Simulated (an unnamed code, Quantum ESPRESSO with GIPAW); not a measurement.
**BaC2: NMR parameters from first principles**

Wanted: NMR shieldings and quadrupolar couplings for each site of BaC2.

Calculated with Quantum ESPRESSO with GIPAW 8.0dev (patched build); DFT, PBE, plane-wave PAW (pslibrary 1.0.0 recipes), scalar-relativistic, GIPAW; a patched development version of the program.

**1. Set-up**

The structure is monoclinic, space group C2/c (No. 15). The conventional cell has a = 7.661 Å, b = 4.777 Å, c = 8.341 Å, α = 90.00°, β = 110.21°, γ = 90.00°. Nearest to Ba lie 8 C at 2.98 to 3.24 Å. Nearest to C lie 1 C at 1.26 Å and 4 Ba at 2.98 to 3.24 Å. Farther neighbours are not listed.

The cell is a computed entry of the Materials Project; it need not be the form that is stable at ambient conditions.

**2. The SCF step**

The shielding is a linear response of the occupied states, which this run provides. It is converged far beyond what an energy needs, since the response uses the wavefunctions themselves. No empty states are asked for: the response is solved without them. The mesh has a spacing of 0.32 Å⁻¹ at most. The PAW files were made with ld1.x from the pslibrary 1.0.0 recipes, with GIPAW reconstruction switched on.

The input, scf.in:

```
&control
  calculation = 'scf'
  prefix = 'x'
  outdir = './tmp/'
  pseudo_dir = './'
/
&system
  ibrav = 0
  nat = 6
  ntyp = 2
  ecutwfc = 55
  ecutrho = 330
  nbnd = 18
/
&electrons
  conv_thr = 1.0d-10
  mixing_beta = 0.7
  electron_maxstep = 100
/
ATOMIC_SPECIES
  Ba 137.327 Ba.pbe-spn-kjpaw_psl.1.0.0-gipaw.UPF
  C 12.011 C.pbe-n-kjpaw_psl.1.0.0-gipaw.UPF
CELL_PARAMETERS angstrom
  3.83047000 -2.38862700 0.00000000
  3.83047000 2.38862700 0.00000000
  -2.88092900 0.00000000 7.82739300
ATOMIC_POSITIONS crystal
  Ba 0.18979000 0.81021000 0.25000000
  Ba 0.81021000 0.18979000 0.75000000
  C 0.41402800 0.10672200 0.05447300
  C 0.89327800 0.58597200 0.44552700
  C 0.10672200 0.41402800 0.55447300
  C 0.58597200 0.89327800 0.94552700
K_POINTS automatic
  5 5 3 0 0 0
```

Launch:

```sh
$ mpirun -np 2 pw.x -nk 2 -in scf.in > scf.out
```

Log:

```text
[...]
as large as its charge; the limit is 4.5
     Functions over the limit replaced by smooth ones with the moment of the charge, as mend_augmentation asks: 4
     This moves results (see INPUT_PW). Waves and levels in the save fit builds from 8.0dev_s219 on
     using ibrav=0 with symmetry is DISCOURAGED, use correct ibrav instead

     bravais-lattice index     =            0
     lattice parameter (alat)  =       8.5306  a.u.
     unit-cell volume          =     966.5941 (a.u.)^3
     number of atoms/cell      =            6
     number of atomic types    =            2
     number of electrons       =        36.00
     number of Kohn-Sham states=           18
     kinetic-energy cutoff     =      55.0000  Ry
     charge density cutoff     =     330.0000  Ry
     scf convergence threshold =      1.0E-10
     mixing beta               =       0.7000
     number of iterations used =            8  plain     mixing
     Exchange-correlation= SLA-PW-PBX-PBC
                           (   1   4   3   4   0   0   0)
[...]
Ba               10.00   137.32700     Ba( 1.00)
     C                 4.00    12.01100     C ( 1.00)

      4 Sym. Ops., with inversion, found ( 2 have fractional translation)
[...]
number of k points=    24
[...]
Dense  grid:    97835 G-vectors     FFT dimensions: (  50,  50,  96)

     Smooth grid:    53273 G-vectors     FFT dimensions: (  45,  45,  80)

     Check: negative core charge=   -0.000006

     Initial potential from superposition of free atoms

     starting charge      35.9658, renormalised to      36.0000
     Starting wfcs are   26 randomized atomic wfcs

     Self-consistent Calculation

     iteration #  1     ecut=    55.00 Ry     beta= 0.70
     Davidson diagonalization with overlap
     ethr =  1.00E-02,  avg # of iterations =  2.0

     total energy              =    -945.56386481 Ry
     estimated scf accuracy    <       1.36362109 Ry

     iteration #  2     ecut=    55.00 Ry     beta= 0.70
     Davidson diagonalization with overlap
     ethr =  3.79E-03,  avg # of iterations =  3.7

     total energy              =    -945.92206127 Ry
     estimated scf accuracy    <       0.76025689 Ry

     iteration #  3     ecut=    55.00 Ry     beta= 0.70
     Davidson diagonalization with overlap
     ethr =  2.11E-03,  avg # of iterations =  2.2

     total energy              =    -946.07888554 Ry
     estimated scf accuracy    <       0.00613243 Ry

[...]
total energy              =    -946.09071031 Ry
[...]
iteration # 12     ecut=    55.00 Ry     beta= 0.70
     Davidson diagonalization with overlap
     ethr =  7.01E-11,  avg # of iterations =  2.0

     total energy              =    -946.09071031 Ry
     estimated scf accuracy    <          6.4E-09 Ry

     iteration # 13     ecut=    55.00 Ry     beta= 0.70
     Davidson diagonalization with overlap
     ethr =  1.78E-11,  avg # of iterations =  3.8

     End of self-consistent calculation
     [one-electron energies left out]

!    total energy              =    -946.09071031 Ry
     total all-electron energy =    -32847.333036 Ry
     estimated scf accuracy    <          6.4E-11 Ry

     The total energy is the sum of the following terms:
     one-electron contribution =     -21.22762298 Ry
     hartree contribution      =      26.85462470 Ry
     xc contribution           =     -58.60595074 Ry
     ewald contribution        =    -118.50133722 Ry
     one-center paw contrib.   =    -774.61042407 Ry

     convergence has been achieved in  13 iterations
[...]
JOB DONE.
```

It converged in 13 cycles to an estimated accuracy of 6e-11 Ry, on 24 irreducible k-points.

**3. Magnetic response**

A uniform field breaks periodicity, so gipaw.x applies it as a wave of small q and takes the limit. It solves for the first-order states, builds the induced current and gets the field at each nucleus by Biot–Savart; the PAW spheres add what the smooth waves miss near the nuclei. pawproj makes the reconstruction use the PAW data sets' own projectors.

The input, nmr.in:

```
&inputgipaw
  job = 'nmr'
  prefix = 'x'
  tmp_dir = './tmp/'
  restart_mode = 'from_scratch'
  verbosity = 'low'
  q_gipaw = 0.01
  spline_ps = .true.
  conv_threshold = 1.0d-14
  use_nmr_macroscopic_shape = .true.
  pawproj(1) = .true.
  pawproj(2) = .true.
/
```

Launch:

```sh
$ mpirun -np 2 gipaw.x -nk 2 -in nmr.in > nmr.out
```

Log:

```text
[banner, memory and clock lines left out]
[a note of our patched build left out]

     Parallelizing q-star over 1 images

     IMPORTANT: XC functional enforced from input :
     Exchange-correlation= PBE
                           (   1   4   3   4   0   0   0)
     Any further DFT definition will be discarded
     Please, verify this is what you really want

     In Ba.pbe-spn-kjpaw_psl.1.0.0-gipaw.UPF the largest augmentation function (projectors 4 and 5, L = 2) is 15.9 times
     as large as its charge; the limit is 4.5
     Functions over the limit replaced by smooth ones with the moment of the charge, as in the saved run: 4

     Check: negative core charge=   -0.000006
[...]
projs nearly linearly dependent: l=0  n1,n2= 1, 2  s=  0.99046270
[...]
alpha_pv=     51.6048 eV

     spline_ps is .false., expect some extrapolation errors

     q-space interpolation up to    66.00 Rydberg

     GIPAW job: nmr
     NMR macroscopic correction: yes
             0.6667          0.0000          0.0000
             0.0000          0.6667          0.0000
             0.0000          0.0000          0.6667
[...]
Computing the magnetic susceptibility     isolve=0    ethr=  0.1000E-13
     Starting from scratch
     k-point #    1 of    12      pool #  1
[...]
End of magnetic susceptibility calculation

     f-sum rule (1st term):
           -41.5236         -0.0000         -0.0051
            -0.0000        -41.5001         -0.0000
            -0.0054          0.0000        -41.5017

     f-sum rule (2nd term):
             0.4972         -0.0000          0.0051
            -0.0000          0.4746         -0.0000
             0.0055         -0.0000          0.4762

     f-sum rule (should be   -41.0263):
           -41.0265         -0.0000         -0.0000
            -0.0000        -41.0256         -0.0000
             0.0001          0.0000        -41.0255

[... susceptibilities left out ...]
     Contributions to the NMR chemical shifts: -------------------------------

     Macroscopic shape contribution in ppm:                    5.60
             4.4732         -0.0000          0.2216
             0.0000          6.2292          0.0000
             0.2871         -0.0000          6.1093

     Core contribution in ppm:

     Atom  1  Ba  pos: (  0.688989  0.328286  0.433487)  core sigma:        6129.78
     Atom  2  Ba  pos: (  0.369893 -0.328286  1.300461)  core sigma:        6129.78
     Atom  3  C   pos: (  0.407111 -0.162607  0.094453)  core sigma:         200.51
     Atom  4  C   pos: (  0.970867 -0.162607  0.772520)  core sigma:         200.51
     Atom  5  C   pos: (  0.088015  0.162607  0.961427)  core sigma:         200.51
     Atom  6  C   pos: (  0.651771  0.162607  1.639494)  core sigma:         200.51

     Bare contribution in ppm:

     Atom  1  Ba  pos: (  0.688989  0.328286  0.433487)  bare sigma:          88.87
[...]
Atom  2  Ba  pos: (  0.369893 -0.328286  1.300461)  bare sigma:          88.87
[...]
Atom  3  C   pos: (  0.407111 -0.162607  0.094453)  bare sigma:        -106.10
[...]
Atom  4  C   pos: (  0.970867 -0.162607  0.772520)  bare sigma:        -106.10
[...]
Atom  5  C   pos: (  0.088015  0.162607  0.961427)  bare sigma:        -106.10
[...]
Atom  6  C   pos: (  0.651771  0.162607  1.639494)  bare sigma:        -106.10
[...]
Diamagnetic contribution in ppm:

     Atom  1  Ba  pos: (  0.688989  0.328286  0.433487)  dia sigma:         -38.76
[...]
Atom  2  Ba  pos: (  0.369893 -0.328286  1.300461)  dia sigma:         -38.76
[...]
Atom  3  C   pos: (  0.407111 -0.162607  0.094453)  dia sigma:           4.33
[...]
Atom  4  C   pos: (  0.970867 -0.162607  0.772520)  dia sigma:           4.33
[...]
Atom  5  C   pos: (  0.088015  0.162607  0.961427)  dia sigma:           4.33
[...]
Atom  6  C   pos: (  0.651771  0.162607  1.639494)  dia sigma:           4.33
[...]
Paramagnetic contribution in ppm:

     Atom  1  Ba  pos: (  0.688989  0.328286  0.433487)  para sigma:       -4090.24
[...]
Atom  2  Ba  pos: (  0.369893 -0.328286  1.300461)  para sigma:       -4090.24
[...]
Atom  3  C   pos: (  0.407111 -0.162607  0.094453)  para sigma:        -136.25
[...]
Atom  4  C   pos: (  0.970867 -0.162607  0.772520)  para sigma:        -136.25
[...]
Atom  5  C   pos: (  0.088015  0.162607  0.961427)  para sigma:        -136.25
[...]
Atom  6  C   pos: (  0.651771  0.162607  1.639494)  para sigma:        -136.25
[...]
Paramagnetic US occ-occ contribution in ppm:

     Atom  1  Ba  pos: (  0.688989  0.328286  0.433487)  para_oo sigma:          -0.64
[...]
Atom  2  Ba  pos: (  0.369893 -0.328286  1.300461)  para_oo sigma:          -0.64
[...]
Atom  3  C   pos: (  0.407111 -0.162607  0.094453)  para_oo sigma:          -0.45
[...]
Atom  4  C   pos: (  0.970867 -0.162607  0.772520)  para_oo sigma:          -0.45
[...]
Atom  5  C   pos: (  0.088015  0.162607  0.961427)  para_oo sigma:          -0.45
[...]
Atom  6  C   pos: (  0.651771  0.162607  1.639494)  para_oo sigma:          -0.45
[...]
Paramagnetic US L_R Q_R contribution in ppm:

     Atom  1  Ba  pos: (  0.688989  0.328286  0.433487)  para_lq sigma:        2459.58
[...]
Atom  2  Ba  pos: (  0.369893 -0.328286  1.300461)  para_lq sigma:        2459.58
[...]
Atom  3  C   pos: (  0.407111 -0.162607  0.094453)  para_lq sigma:         -21.22
[...]
Atom  4  C   pos: (  0.970867 -0.162607  0.772520)  para_lq sigma:         -21.22
[...]
Atom  5  C   pos: (  0.088015  0.162607  0.961427)  para_lq sigma:         -21.22
[...]
Atom  6  C   pos: (  0.651771  0.162607  1.639494)  para_lq sigma:         -21.22
[...]
Total NMR chemical shifts in ppm: ---------------------------------------
     (adopting the Simpson convention for anisotropy and asymmetry)-----------

     Atom  1  Ba  pos: (  0.688989  0.328286  0.433487)  Total sigma:        4554.20
          4470.0349          0.0000         36.0589
             0.0000       4574.1269          0.0000
            43.6534         -0.0000       4618.4499

     Ba      1    anisotropy:   -141.29    eta:    0.5770
[...]
Atom  2  Ba  pos: (  0.369893 -0.328286  1.300461)  Total sigma:        4554.20
[... its tensor is left out ...]
     Atom  3  C   pos: (  0.407111 -0.162607  0.094453)  Total sigma:         -53.57
          -179.8165        -44.3352        -19.1427
           -43.4359         21.5476        159.3191
           -21.6443        162.4875         -2.4318

     C       3    anisotropy:    345.64    eta:    0.1954
[...]
Atom  4  C   pos: (  0.970867 -0.162607  0.772520)  Total sigma:         -53.57
[... its tensor is left out ...]
     Atom  5  C   pos: (  0.088015  0.162607  0.961427)  Total sigma:         -53.57
[... its tensor is left out ...]
     Atom  6  C   pos: (  0.651771  0.162607  1.639494)  Total sigma:         -53.57
[... its tensor is left out ...]
```

The f-sum rule is met to 8.0e-4 of 41.0 (0.002 %). Converged shieldings require that this miss be small, but a small miss does not prove them. This build smooths some augmentation functions of the files as it reads them, which, it says, moves results; by how much was not measured here.

From the symmetric part of each tensor, with principal values σ11 ≤ σ22 ≤ σ33: σ_iso is their mean, the span is σ33 − σ11 and the skew 3(σ_iso − σ22)/span. (gipaw.x prints an anisotropy in another convention.)

| site | atom no. | atoms in cell | σ_iso (ppm) | span (ppm) | skew |
| --- | --- | --- | --- | --- | --- |
| Ba | 1 | 2 | 4549 | 167 | -0.35 |
| C | 3 | 4 | -59.2 | 366.7 | 0.76 |

The printed totals hold a macroscopic shape term of 5.6 ppm, which is taken off the shieldings here and below (some reference lines add a sphere's term back, as they say). It is the term of a spherical sample, from the valence susceptibility, a rough estimate, since the susceptibility converges slowly and lacks part of the PAW terms. Differences within the crystal don't depend on it, but shieldings of different compounds can't be compared to better than a few ppm without it.

In this run the largest span is that of C (site symmetry 1), with principal values -195.9, -152.3 and 170.8 ppm. On C the most shielded direction lies along its short bond to C: a field along the bond can't mix the bonding orbital with those across it, so the paramagnetic term is smallest there.

**4. Electric field gradients**

137Ba has a quadrupole moment, which couples to the field gradient and broadens the lines. The gradient is a property of the ground-state density and needs no response; it is taken from a second code that counts the whole PAW charge. C_Q = eQV_zz/h, with Q = 0.236 barn for 137Ba.

This step: DFT, PBE, plane-wave PAW, default files (PAW set soft_2), scalar-relativistic, field gradients (unnamed code), on the same atoms.

The gradients were asked for in a first single point on this cell, whose log ends:

```text
[... set-up, SCF cycles and energies left out ...]
--- PAW observables at the nuclei: V_zz in 10²¹ V/m², potentials from the cell's mean, atoms counted from 1 ---
  atom   1  Ba V_zz =    +3.647647   η = 0.8457   by run symmetry: allowed   C_q = +20.8151 MHz
  atom   2  Ba V_zz =    +3.647647   η = 0.8457   by run symmetry: allowed   C_q = +20.8151 MHz
  atom   3  C  V_zz =    -6.436473   η = 0.0107   by run symmetry: allowed
  atom   4  C  V_zz =    -6.436473   η = 0.0107   by run symmetry: allowed
  atom   5  C  V_zz =    -6.436473   η = 0.0107   by run symmetry: allowed
  atom   6  C  V_zz =    -6.436473   η = 0.0107   by run symmetry: allowed
[the lines on potentials at the nuclei are left out]
```

It took 2.7 s on 2 threads of Arm Neoverse V2, shared host; peak memory 0.45 GiB; 4.7 s of CPU time.

The same from gipaw.x, job efg, which warns that it leaves out the neighbours' augmentation charge. V_zz in 10²¹ V/m²:

| site | unnamed code | gipaw.x | η_Q, first | η_Q, second |
| --- | --- | --- | --- | --- |
| Ba | 3.648 | 3.642 | 0.85 | 0.84 |
| C | -6.436 | -7.318 | 0.01 | 0.02 |

Among gradients over 0.05 the ratio is farthest from one on C, by 14 %; the first column is used below.

Among nuclei of half-integer spin the second-order effect is largest for 137Ba on Ba (spin 3/2, C_Q 20.82 MHz): at 9.4 T it moves the centre of gravity of the MAS line by -6690 ppm from δ_iso, and by a quarter of that at twice the field, by δ_Q = −(3/40)(C_Q/ν0)²(1 + η²/3)[I(I+1) − 3/4]/[I²(2I−1)²] × 10⁶ ppm with ν0 = 44.8 MHz. A line so broad is out of reach of MAS and is recorded static.

**5. From shieldings to shifts**

Covalently bonded atoms count as neighbours within 1.18 times the sum of their radii. Otherwise a cation's neighbours lie within 1.2 times its shortest bond (1.3 for large cations, each anion's radius taken off where they differ), and an anion's are the cations that count it.

| site | atom no. | atoms in cell | surroundings | bonds (Å) | σ_iso (ppm) | C_Q (MHz) | η_Q |
| --- | --- | --- | --- | --- | --- | --- | --- |
| Ba | 1 | 2 | BaC10 | 2.98 to 3.69 | 4549 | 20.8 | 0.85 |
| C | 3 | 4 | 1 C neighbour | 1.264 | -59.2 | - | - |

Simulated spectrum: 13C MAS at 15 kHz, 11.7 T (125.3 MHz), lines broadened by 1.2 ppm; the axis counts ppm from the isotropic position of C, as −Δσ; rigid lattice, with dipolar and J couplings left out. Lines over 1.5 % of the strongest (ppm: area): 239.4: 0.03, 119.7: 0.38, 0.0: 1.00, -119.7: 0.21, -239.4: 0.10. Spinning sidebands lie 119.7 ppm apart.

Simulated spectrum: 137Ba static powder, 9.4 T (44.8 MHz), central transition to second order, lines broadened by 998 ppm; the axis counts ppm from the isotropic position of Ba, as −Δσ; rigid lattice, with dipolar and J couplings and satellite transitions left out.

offset (ppm), intensity and a bar:
```
    22606       0.00 
    20686       0.00 
    18765       0.00 
    16845       0.07 ##
    15072       0.22 #######
    13152       0.24 #######
    11231       0.26 ########
     9458       0.28 ########
     7538       0.31 #########
     5617       0.39 ############
     3845       0.68 ####################
     2515       1.00 ##############################
     1924       0.92 ###########################
        4       0.78 #######################
    -1917       0.84 #########################
    -2803       0.93 ############################
    -3690       0.78 ########################
    -5610       0.62 ##################
    -7531       0.53 ################
    -9303       0.49 ###############
   -11224       0.44 #############
   -13144       0.41 ############
   -14917       0.39 ############
   -16838       0.36 ###########
   -18758       0.35 ##########
   -20679       0.33 ##########
   -22451       0.31 #########
   -24372       0.30 #########
   -26292       0.29 #########
   -28065       0.28 ########
   -29986       0.26 ########
   -31906       0.25 ########
   -33679       0.05 #
   -35599       0.00 
   -37520       0.00 
   -39293       0.00
```

Most prominent maxima (ppm: height): 2515: 1.00, -2803: 0.93.

**6. Other settings and structures**

Each row names what was changed: another q tests the long-wave limit.

Changes of σ_iso (ppm) against the run above (PBE, cutoffs 55 and 330 Ry, mesh 5×5×3).

| run | f-sum miss | Ba | C |
| --- | --- | --- | --- |
| q_gipaw 0.003 | 9.0e-4 | -0.2 | -0.0 |

**7. What came out**

| Property | Result |
| --- | --- |
| 13C shielding without shape term | -59.2 ppm |
| 137Ba shielding without shape term | 4549 ppm |
| 137Ba size of C_Q | 20.82 MHz |

What this shows: 13C has one site (1 C neighbour), with isotropic shielding -59.2 ppm (shape term left out). A shift needs a reference, δ = σ_ref − σ, fixed on measured compounds; these shieldings lie outside the range that the measured compounds cover, so none is given. A finer mesh and a higher cutoff were not carried through on these files. Spin-orbit coupling is missing, which matters for Ba; it can also move field gradients at such atoms, by some per cent and up to a factor of two. The scalar-relativistic files are used with non-relativistic response operators, which weighs most on the heavy atoms' own shieldings. This build of gipaw.x prints that it is not audited and that its numbers are no references by themselves. It also reports spline_ps as false although the input sets it; why was not traced. Without spin-orbit coupling, gradients at and beside the heavy atoms are unsure.

[Banner, clock, file and message-heading lines were taken out of the pw.x and gipaw.x logs.]

[Logs are printed without paths, hosts, clocks, repeated set-up lines and the standing remarks that a program may print on its own settings, such as how far it seeks lower states.]

[Hosts, paths, dates, database ids (printed as entryN), source tags and the programs' standing remarks are cut or masked in the printed files.]

[Where no reference line passes its bar on scatter, no shift is given, so a measured shift of this compound may stand uncompared.]
